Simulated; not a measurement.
# GeP (F-43m): from the cell to its phonons, part 2 of 2

Wanted: phonon frequencies of GeP (F-43m) and what follows from them.

DFT PBEsol, scalar-relativistic, plane waves, PAW; PAW set soft_1.

So far. Step 3 (Relaxing to small forces for the phonons): The forces vanish by symmetry and the pressure is 0.000 GPa, within the tolerances set. The cell now holds 22.05 Å³/atom. The relaxed cell has a = 5.609 Å (conventional setting).

## Step 4: Modes at Γ

The zone centre comes first: it holds the modes that light can see, as far as symmetry allows. No field response is asked, since the mesh shows no gap.

input.yaml

```yaml
crystal:
  lattice:
    - [0.0, 2.8042819931, 2.8042819931]
    - [2.8042819931, 0.0, 2.8042819931]
    - [2.8042819931, 2.8042819931, 0.0]
  atoms:
    - { symbol: Ge, position: [0.0, 0.0, 0.0] }
    - { symbol: P, position: [0.75, 0.75, 0.75] }
kpoints:
  mp_grid: { grid: [12, 12, 12] }
hamiltonian:
  xc: pbesol
  pseudopotentials: { kind: paw, paw: { folder: soft_1 }, xc_functional: pbe }
scf:
  occupations: { method: methfessel_paxton, width: 0.2 }
output:
  eigenvalues: true
phonons:
  method: dfpt
```

Launch:

```console
$ dft run input.yaml --threads 4 --pin off --max-ram 10240MiB --backend cpu --events-out ev --progress --plain --runs-dir out
```

Numbers of over 12 decimals in the logs are rounded to 6 here.

Output:

```text
zone centre: on kpoints.mp_grid the ground state, and the responses unless they are solved on pairs of k-points, stand on 163 of the mesh's 1728 k-points, reduced under 8 symmetry operations, with k and −k counted as one. Each operation leaves every solved displacement unchanged or reverses it
[...]
Crystal: 2 atoms, lattice volume = 44.106 Å³
Basis set: ecut = 420 eV, 869 PW (Γ), exchange–correlation on 54×54×54 points (8 copies of the dense FFT grid, shifted against one another)
Bands: 14, of which v1, the nominal top of the filled ones, is band 10 counted from 1 (9 counted from 0)
Symmetry: 24 space group operations
k-points: 163 of 1728 (irreducible under 8 space group operations, time reversal used)
[...]
SCF iter   1: F=—  HF=-4993.091377 eV  |F-HF|=—  |Δ(HF+E_count)|=         —  Δρ=2.97e-2  dr2=3.61e-1  ethr=3.10e-3  ⟨swp⟩=6.0  Hψ=14840  notcnv=0
[...]
SCF iter  11: F=-4992.996618 eV  HF=-4992.996618 eV  |F-HF|=1.82e-12  |Δ(HF+E_count)|=  3.91e-11  S|Δr|=    0.00e0  Δρ=7.52e-8  dr2=1.78e-12  ethr=1.00e-12  ⟨swp⟩=7.4  Hψ=11564  notcnv=0
SCF 1 converged in 11 iterations: F = -4992.996618 eV  dr2 = 1.78e-12
[...]
DFPT response loops at Γ: preconditioner auto → Kerker (q_TF=auto, 2.371 Å⁻¹) (partly filled bands, converged f_vac=0.000); β = 1.00, the filter's whole step (`scf.mixing.beta` (0.50) is not read by the response loops under this deck's `scf.mixing.preconditioner`; to damp them name `kerker` or `kerker_dos`, under which they read `scf.mixing.beta`, and type it under 1.00, their step now; both keys bind the ground state too); Broyden in place of MSR1
SCF converged after 11 iterations
[...]
Free energy (F): -4992.996618 eV
[...]
Internal energy: -4992.991858 eV  (E = F + TS)
E sigma→0 (E₀):  -4992.995428 eV
Entropy (-TS):   -0.004760 eV (-2.380 meV/atom)
Fermi energy:    7.821705 eV
[...]
--- Band table (eV; the first three rows and the last of 163) ---
  k-point 0: bands = [... 6 lower, 5.5142, 5.6647, 5.6647, 5.6647, 8.9333, 8.9333, 8.9333, 13.4870]
  k-point 1: bands = [... 6 lower, 4.2168, 5.5546, 5.5546, 6.5944, 9.0986, 9.0986, 9.1328, 13.8834]
  k-point 2: bands = [... 6 lower, 2.7740, 5.2992, 5.2992, 6.8644, 9.4767, 9.4767, 9.9532, 14.6314]
  k-point 162: bands = [... 6 lower, -1.8672, 2.4992, 2.5726, 9.7185, 10.4784, 10.8126, 11.4457, 16.0856]
--- Phonons (Γ-DFPT): 2 representative perturbations + reference, on 163 of 1728 k-points (Σ response iterations 6) ---
  k mesh reduced under 8 symmetry operations, with k and −k counted as one. Each operation leaves every solved displacement unchanged or reverses it
  ASR residual: 1.127e-5 → 0.000e0 eV/Å²; symmetrization residual: 2.022e-6 eV/Å²
  ASR residual per site (eV/Å²): 1.13e-5 8.11e-6
  Γ frequencies (cm⁻¹): 0.00 0.00 0.00 245.91 245.91 245.91
  non-analytic LO–TO correction: not included (Born effective charges unavailable; polar crystals: no LO–TO splitting at Γ)
```

It took 8.2 s on 4 threads of Arm Neoverse V2, shared host; peak memory 0.59 GiB; 31 s of CPU time.

Reading the cycles: dr2 is the Hartree energy of the density residual (eV), the measure of convergence; HF is the Harris–Foulkes estimate of the energy, which meets the free energy F at convergence.

Numbers from this step:

```yaml
sum_rule_residual_before_enforcement: 1.13e-5 eV/Å²
point_group: -43m
highest_optical_mode_at_the_zone_centre_no_lo_to_term: 245.9 cm⁻¹
lowest_optical_zone_centre_mode: 245.9 cm⁻¹
```

Patterns of degenerate modes are one choice out of their space. The modes at Γ (shares of kinetic energy by element, %):

| mode | frequency (cm⁻¹) | symmetry | Ge % | P % |
| --- | --- | --- | --- | --- |
| 1 | 0.0 | acoustic | 70 | 30 |
| 2 | 0.0 | acoustic | 70 | 30 |
| 3 | 0.0 | acoustic | 70 | 30 |
| 4 | 245.9 | T2 | 30 | 70 |
| 5 | 245.9 | T2 | 30 | 70 |
| 6 | 245.9 | T2 | 30 | 70 |

Displacements in mode 5 (245.9 cm⁻¹), the largest set to 1:
```
Ge1  0.00 -0.43  0.00
P2   0.00  1.00  0.00
```

Before it was imposed, the acoustic sum rule was missed by 1.1e-5 eV/Å². Small misses are needed for a sound result but don't prove that mesh and cutoff are converged. The lowest optical mode is real, 246 cm⁻¹.

## Step 5: Phonons on a q mesh

Stability and thermal properties need the whole zone. Linear response on a 4×4×4 q mesh gives force constants as far as a supercell of that size would.

input.yaml: that of step 4 with these lines changed.

```diff
@@ -19 +19,8 @@
   method: dfpt
+  qmesh: [4, 4, 4]
+  temperatures: { t_max: 1000, t_step: 50 }
+  qpath:
+    path:
+      - [[0.0, 0.0, 0.0], [-0.5, -0.5, 0.0], [-0.375, -0.375, 0.25]]
+      - [[-0.375, 0.0, 0.375], [0.0, 0.0, 0.0], [0.0, 0.0, 0.5], [-0.5, -0.25, 0.25], [-0.5, -0.5, 0.0]]
+    npoints: 10
```

Output:

```text
[...]
Crystal: 2 atoms, lattice volume = 44.106 Å³
Basis set: ecut = 420 eV, 869 PW (Γ), exchange–correlation on 54×54×54 points (8 copies of the dense FFT grid, shifted against one another)
Bands: 14, of which v1, the nominal top of the filled ones, is band 10 counted from 1 (9 counted from 0)
Symmetry: 24 space group operations
k-points: 72 of 1728 (time reversal used)
[...]
SCF iter   1: F=—  HF=-4993.091384 eV  |F-HF|=—  |Δ(HF+E_count)|=         —  Δρ=2.97e-2  dr2=3.62e-1  ethr=3.10e-3  ⟨swp⟩=6.0  Hψ=6500  notcnv=0
[...]
SCF iter  11: F=-4992.996618 eV  HF=-4992.996618 eV  |F-HF|=9.09e-13  |Δ(HF+E_count)|=  4.09e-11  S|Δr|=    0.00e0  Δρ=6.80e-8  dr2=1.51e-12  ethr=1.00e-12  ⟨swp⟩=7.3  Hψ=5139  notcnv=0
SCF 1 converged in 11 iterations: F = -4992.996618 eV  dr2 = 1.51e-12
[...]
phonons: the bands overlap, so this run is a metal and interpolates without the dipole-dipole term. If the crystal is really an insulator or semiconductor, its LO-TO splitting is missing
NSCF: frozen V_eff on 72 k-points
[...]
DFPT response loops at q = (0, 0, 0) (fractional): preconditioner auto → Kerker (q_TF=auto, 2.371 Å⁻¹) (partly filled bands, converged f_vac=0.000); β = 1.00, the filter's whole step (`scf.mixing.beta` (0.50) is not read by the response loops under this deck's `scf.mixing.preconditioner`; to damp them name `kerker` or `kerker_dos`, under which they read `scf.mixing.beta`, and type it under 1.00, their step now; both keys bind the ground state too); Broyden in place of MSR1
[...]
SCF converged after 11 iterations
[...]
Free energy (F): -4992.996618 eV
[...]
Internal energy: -4992.991858 eV  (E = F + TS)
E sigma→0 (E₀):  -4992.995428 eV
Entropy (-TS):   -0.004760 eV (-2.380 meV/atom)
Fermi energy:    7.821705 eV
[...]
--- Band table (eV; the first three rows and the last of 72) ---
  k-point 0: bands = [... 6 lower, 5.5142, 5.6647, 5.6647, 5.6647, 8.9333, 8.9333, 8.9333, 13.4870]
  k-point 1: bands = [... 6 lower, 4.2168, 5.5546, 5.5546, 6.5944, 9.0986, 9.0986, 9.1328, 13.8834]
  k-point 2: bands = [... 6 lower, 2.7740, 5.2992, 5.2992, 6.8644, 9.4767, 9.4767, 9.9532, 14.6314]
  k-point 71: bands = [... 6 lower, -1.8672, 2.4992, 2.5726, 9.7185, 10.4784, 10.8126, 11.4457, 16.0856]
--- Phonons (Γ-DFPT): 2 representative perturbations + reference (Σ response iterations 6) ---
  ASR residual: 1.183e-5 → 0.000e0 eV/Å²; symmetrization residual: 1.849e-6 eV/Å²
  ASR residual per site (eV/Å²): 1.18e-5 4.63e-6
  Γ frequencies (cm⁻¹): 0.00 0.00 0.00 245.91 245.91 245.91
--- Phonons (arbitrary-q DFPT): 8 irreducible q on the 4×4×4 mesh ---
  q = [0.0000, 0.0000, 0.0000] (star 1, of the zone-centre solve; hermiticity 7.66e-7, symmetrization 4.27e-12): -0.00 -0.00 0.00 245.91 245.91 245.91
  q = [0.0000, 0.0000, 0.2500] (star 8, 2 solved perturbations on 936 of 1728 k-point pairs; hermiticity 5.50e-7, symmetrization 1.56e-12): -115.50 -39.85 -39.85 202.64 259.12 259.12
[...]
q = [0.0000, 0.2500, 0.2500] (star 6, 4 solved perturbations in 1608 linear systems a pass and spin channel, the states on 510 of 1728 k-point pairs; hermiticity 4.95e-7, symmetrization 1.29e-12): -87.64 -62.88 -62.88 149.76 261.39 261.39
[...]
sum rule: each row above includes the acoustic sum rule's correction from the zone centre's row sums; it moved no ω² by more than (0.21 cm⁻¹)²
  mesh force constants: q→R imaginary residual 6.76e-18; ASR residual 1.183e-5 → 0.000e0 eV/Å²; symmetrization residual 3.553e-15 eV/Å²
  interpolated dispersion: 62 rows × 6 modes
  density of states and harmonic sums: on the 20×20×20 q-mesh, interpolated from the force constants of a 4×4×4 supercell (no non-analytic term)
  largest difference from the sums on the solved wave vectors: F 1.43e-2 eV, S 1.51e-5 and C_V 3.29e-6 eV/K
  zero-point energy: 0.040242 eV/cell   skipped modes (ω ≤ 0): 600, of them read as no rigid motion or as one in doubt: 597 (2.343e0 modes/cell left out, lowest -121.13 cm⁻¹)   left out of the sums: 3.91e-1 of the cell's modes: C_V's classical limit lies that fraction below 3 k_B per atom; for a crystal, a wire or a layer, F and S can be off by more, and a phonons.interpolated_qmesh denser along its periods is the remedy for the sampling
```

It took 3.3 min on 4 threads; peak memory 2.5 GiB; 13 min of CPU time.

Numbers from this step:

| Item | Value |
| --- | --- |
| sum-rule residual before enforcement | 1.18e-5 eV/Å² |
| lowest frequency on the path | -122.7 cm⁻¹ |
| highest frequency on the path or at a solved wavevector | 264.1 cm⁻¹ |
| lowest mode on the q mesh (acoustic modes at Γ apart) | -121.1 cm⁻¹ |

Frequencies (cm⁻¹) solved at each irreducible wavevector; negative means imaginary. Frequencies by wavevector, by row:

| q in reciprocal lattice units | star | mode 1 | mode 2 | mode 3 | mode 4 | mode 5 | mode 6 |
| --- | --- | --- | --- | --- | --- | --- | --- |
| 0 0 0 | 1 | 0 | 0 | 0 | 245.9 | 245.9 | 245.9 |
| 0 0 0.25 | 8 | -115.5 | -39.9 | -39.9 | 202.6 | 259.1 | 259.1 |
| 0 0 -0.5 | 4 | -21.5 | -21.5 | 122.2 | 128.1 | 262 | 262 |
| 0 0.25 0.25 | 6 | -87.6 | -62.9 | -62.9 | 149.8 | 261.4 | 261.4 |
| 0 0.25 -0.5 | 24 | -100.3 | -55.6 | 79.5 | 141.7 | 190 | 234.1 |
| 0 0.25 -0.25 | 12 | -121.1 | -67 | -45.9 | 162.1 | 186.3 | 251.1 |
| 0 -0.5 -0.5 | 3 | 46.7 | 46.7 | 132.3 | 159.3 | 232.5 | 232.5 |
| 0.25 -0.5 -0.25 | 6 | -120.2 | -83.4 | 69 | 146.3 | 163 | 187.6 |

Interpolated from a 4×4×4 q mesh. Phonon branches along the path, in cm⁻¹:

| point | branch 1 | branch 2 | branch 3 | branch 4 | branch 5 | branch 6 |
| --- | --- | --- | --- | --- | --- | --- |
| Γ | 0 | 0 | 0 | 246 | 246 | 246 |
| halfway | -88 | -63 | -63 | 150 | 261 | 261 |
| X | 47 | 47 | 132 | 159 | 232 | 232 |
| halfway | -18 | -7 | 135 | 140 | 202 | 228 |
| U | -70 | -68 | -19 | 145 | 160 | 227 |
| jump to K | -70 | -68 | -19 | 145 | 160 | 227 |
| halfway | -108 | -72 | -35 | 200 | 218 | 256 |
| Γ | 0 | 0 | 0 | 246 | 246 | 246 |
| halfway | -116 | -40 | -40 | 203 | 259 | 259 |
| L | -22 | -22 | 122 | 128 | 262 | 262 |
| halfway | -95 | -74 | 53 | 134 | 195 | 230 |
| W | -120 | -83 | 69 | 146 | 163 | 188 |
| halfway | -63 | -43 | 123 | 144 | 191 | 210 |
| X | 47 | 47 | 132 | 159 | 232 | 232 |

The phonon branches as a text plot (rows in cm⁻¹):

```
    256 | *******            *********   ************
    240 |**      *****      *    *   *****         * *
    224 |  *          ******    * ***     *         * **      ***
    208 |              *        **         **        *  *    **
    192 |   *                  *             *        *  ****
    175 |    **         *    ***              *        **   **
    159 |            **  ******                *         ***   **
    143 |      **   *  ******                   *      ********
    127 |        *******                         ******       ***
    111 |         **    *                         **         *
     95 |                                       *   *       *
     79 |                                            *     *
     63 |        *       *                               **
     47 |           ***                        *      *        **
     30 |         **                                   *       *
     14 |                         ****                  *
     -2 |*             *         *    **
    -18 | *            *  *             **      ***           *
    -34 | *      *              *    *  * ******  **          *
    -50 |  *    *       *    ***    *              **        *
    -66 |   *****        ** *** * ***    *    *     ***     *
    -82 |    ***           **    *                   * ***** *
    -99 |                  *     ***      *  *        **    *
   -115 |                   *****          **           ****
         Γ           X  U|K            Γ         L        W     X
```

The phonon density of states has structure finer than the step of the table below, so its rows give means over 20 cm⁻¹, whole bins alone (the curve runs from -122 to 262 cm⁻¹). Peaks (cm⁻¹: height): -102.5: 0.0317, -62.5: 0.0345, 142.5: 0.0414, 257.5: 0.0470.

Tetrahedra on a 20×20×20 mesh, mean over bins of 5 cm-1. Interpolated from a 4×4×4 q mesh. Table of phonon density of states by wavenumber; means over each step:

| wavenumber (cm⁻¹) | phonon density of states (1/cm⁻¹/cell) |
| --- | --- |
| -100 | 0.0260 |
| -80 | 0.0236 |
| -60 | 0.0310 |
| -40 | 0.0209 |
| -20 | 0.00772 |
| 0 | 0.00483 |
| 20 | 0.00451 |
| 40 | 0.00578 |
| 60 | 0.00763 |
| 80 | 0.00631 |
| 100 | 0.00372 |
| 120 | 0.00266 |
| 140 | 0.0262 |
| 160 | 0.0176 |
| 180 | 0.0165 |
| 200 | 0.0174 |
| 220 | 0.0226 |
| 240 | 0.0267 |

The partial phonon density of states has structure finer than the step of the table below, so its rows give means over 10 cm⁻¹, whole bins alone (the curve runs from -131 to 282 cm⁻¹). Peaks (cm⁻¹: height): Ge -99.9: 0.0126, -58.3: 0.0189, 144.0: 0.0298, 164.8: 0.0158, 255.6: 0.0150; P -99.9: 0.0175, -79.1: 0.0152, 27.3: 0.00786, 79.2: 0.00883, 99.9: 0.00624, 255.6: 0.0286.

Phonopy on the run's constants, 17x17x17 mesh, Gaussian sigma 2.9 cm-1. Interpolated from a 4×4×4 q mesh. The partial phonon density of states by wavenumber; means over each step; values in 1/cm⁻¹/cell:

| wavenumber (cm⁻¹) | Ge | P |
| --- | --- | --- |
| -120 | 0.00110 | 0.00264 |
| -110 | 0.00705 | 0.0121 |
| -100 | 0.0117 | 0.0165 |
| -90 | 0.00926 | 0.0113 |
| -80 | 0.0118 | 0.0135 |
| -70 | 0.0148 | 0.0130 |
| -60 | 0.0186 | 0.0134 |
| -50 | 0.0156 | 0.0119 |
| -40 | 0.0134 | 0.0109 |
| -30 | 0.00738 | 0.00519 |
| -20 | 0.00390 | 0.00328 |
| -10 | 0.00207 | 0.00172 |
| 0 | 6.4e-4 | 4.2e-4 |
| 10 | 8.3e-4 | 8.2e-4 |
| 20 | 0.00197 | 0.00435 |
| 30 | 0.00215 | 0.00538 |
| 40 | 0.00152 | 0.00279 |
| 50 | 0.00125 | 0.00561 |
| 60 | 0.00146 | 0.00780 |
| 70 | 8.6e-4 | 0.00635 |
| 80 | 0.00112 | 0.00675 |
| 90 | 2.8e-4 | 0.00189 |
| 100 | 6.4e-4 | 0.00507 |
| 110 | 2.4e-4 | 0.00239 |
| 120 | 3.6e-4 | 0.00148 |
| 130 | 0.00740 | 0.00174 |
| 140 | 0.0253 | 0.00495 |
| 150 | 0.0202 | 0.00534 |
| 160 | 0.0129 | 0.00368 |
| 170 | 0.0129 | 0.00459 |
| 180 | 0.0108 | 0.00575 |
| 190 | 0.00954 | 0.00643 |
| 200 | 0.00941 | 0.00783 |
| 210 | 0.00915 | 0.00935 |
| 220 | 0.00994 | 0.0121 |
| 230 | 0.0106 | 0.0153 |
| 240 | 0.0101 | 0.0158 |
| 250 | 0.0117 | 0.0211 |
| 260 | 0.00953 | 0.0184 |
| 270 | 5.1e-4 | 9.8e-4 |

Second derivatives of the energy by pair, one row for each kind of neighbour of each atom listed. Each entry sums the pair over the periodic images of the supercell that the q mesh stands for, and in a polar crystal it holds the long-range dipole part too. Force constants by pair, by row:

| atom | neighbour | distance (Å) | third of the trace (eV/Å²) | along the pair's line (eV/Å²) |
| --- | --- | --- | --- | --- |
| Ge1 | itself | 0 | 5.117 | – |
| Ge1 | P | 2.429 | -1.572 | -3.353 |
| Ge1 | Ge | 3.966 | 0.0488 | 0.1089 |
| Ge1 | P | 4.65 | 0.1011 | 0.1256 |
| Ge1 | Ge | 5.609 | -0.0174 | -0.0038 |
| Ge1 | P | 6.112 | -0.0342 | -0.2208 |
| Ge1 | Ge | 6.869 | -0.0191 | -0.0283 |
| Ge1 | P | 7.286 | -0.0268 | 0.0134 |
| Ge1 | P | 7.286 | 0.0183 | 1.00e-4 |
| P2 | itself | 0 | 2.316 | – |
| P2 | Ge | 2.429 | -1.572 | -3.353 |
| P2 | P | 3.966 | 0.2157 | 0.6628 |
| P2 | Ge | 4.65 | 0.1011 | 0.1256 |
| P2 | P | 5.609 | -0.0012 | 0.0135 |
| P2 | Ge | 6.112 | -0.0342 | -0.2208 |
| P2 | P | 6.869 | -0.0677 | -0.0458 |
| P2 | Ge | 7.286 | -0.0268 | 0.0134 |
| P2 | Ge | 7.286 | 0.0183 | 1.00e-4 |

Symmetry leaves 8 wavevectors to solve. The lowest mode among them, the acoustic zeros apart, lies at q = (0, 0.25, -0.25) and is imaginary, 121.1i cm⁻¹, so the energy falls along it.

## Step 6: Isotope substitution

An isotope changes the mass and not the force constants, so no new electronic calculation is needed; the shifts show which modes move this element.

The same force constants with the mass of Ge changed from 72.630 to 75.921 u (phonopy, no LO-TO term). Both lists are sorted by frequency; levels can cross, so a row need not hold one and the same mode. Modes under 3 cm⁻¹ are left out. Isotope shifts, by row:

| q | rank | natural mass (cm⁻¹) | changed mass (cm⁻¹) |
| --- | --- | --- | --- |
| 0 0 0 | 4 | 245.9 | 244.3 |
| 0 0 0 | 5 | 245.9 | 244.3 |
| 0 0 0 | 6 | 245.9 | 244.3 |
| 0 0 0.25 | 1 | -115.5 | -114.5 |
| 0 0 0.25 | 2 | -39.85 | -39.25 |
| 0 0 0.25 | 3 | -39.85 | -39.25 |
| 0 0 0.25 | 4 | 202.6 | 199.9 |
| 0 0 0.25 | 5 | 259.1 | 257.3 |
| 0 0 0.25 | 6 | 259.1 | 257.3 |
| 0 0 -0.5 | 1 | -21.48 | -21.15 |
| 0 0 -0.5 | 2 | -21.48 | -21.15 |
| 0 0 -0.5 | 3 | 122.2 | 122.2 |
| 0 0 -0.5 | 4 | 128.1 | 125.3 |
| 0 0 -0.5 | 5 | 262 | 260.3 |
| 0 0 -0.5 | 6 | 262 | 260.3 |
| 0 0.25 0.25 | 1 | -87.64 | -87.26 |
| 0 0.25 0.25 | 2 | -62.88 | -62 |
| 0 0.25 0.25 | 3 | -62.88 | -62 |
| 0 0.25 0.25 | 4 | 149.8 | 147.1 |
| 0 0.25 0.25 | 5 | 261.4 | 259.3 |
| 0 0.25 0.25 | 6 | 261.4 | 259.3 |

A mode of this element alone would shift by -2.19 %. The highest zone-centre frequency without the field goes from 245.9 to 244.3 cm⁻¹ (-0.7 %). The product of the frequency ratios over all optical modes at Γ is 0.981; the product rule, (m/m′)^(3k/2) (M′/M)^(3/2) with k = 1 such atoms and M the mass of the cell, gives 0.981.

## Step 7: Results

```json
{"space group after relaxation (within 0.01 Å)": "F-43m", "volume per atom": "22.1 Å³", "electronic character": "no gap on this mesh", "highest optical mode at the zone centre (no LO-TO term)": "246 cm⁻¹", "lowest optical zone-centre mode": "246 cm⁻¹", "lowest mode on the q mesh (acoustic modes at Γ apart)": "-121 cm⁻¹", "highest frequency on the path or at a solved wavevector": "264 cm⁻¹", "imaginary modes on the 4×4×4 q mesh": "yes"}
```

**Reading.** Modes are clearly imaginary (beyond 10i cm⁻¹) at 6 of the 8 irreducible wavevectors, most at q = (0, 0.25, -0.25) (121.1i cm⁻¹), so this structure is not a minimum of the energy. The optical modes at Γ form one degenerate level at 246 cm⁻¹. The highest mode in this list at Γ, 245.9 cm⁻¹, is mostly motion of P (70 % of the kinetic energy). Where the functional closes the gap at Γ, the partly filled states at that one point of a Γ-centred mesh soften the zone-centre modes by up to a few per cent. With no gap, or one that is small against the smearing, the frequencies hang on the k mesh and the smearing, most of all near Kohn anomalies. The phonon runs are without spin polarisation, although the cell has an odd electron count. The PAW files were made for PBE and serve the other functionals too. These are harmonic frequencies at zero temperature: anharmonic shifts, linewidths and thermal expansion are left out.

[Logs are printed without paths, hosts, clocks, repeated set-up lines and the standing remarks that a program may print on its own settings, such as how far it seeks lower states.]

[Hosts, paths, dates, database ids (printed as entryN), source tags and the programs' standing remarks are cut or masked in the printed files.]
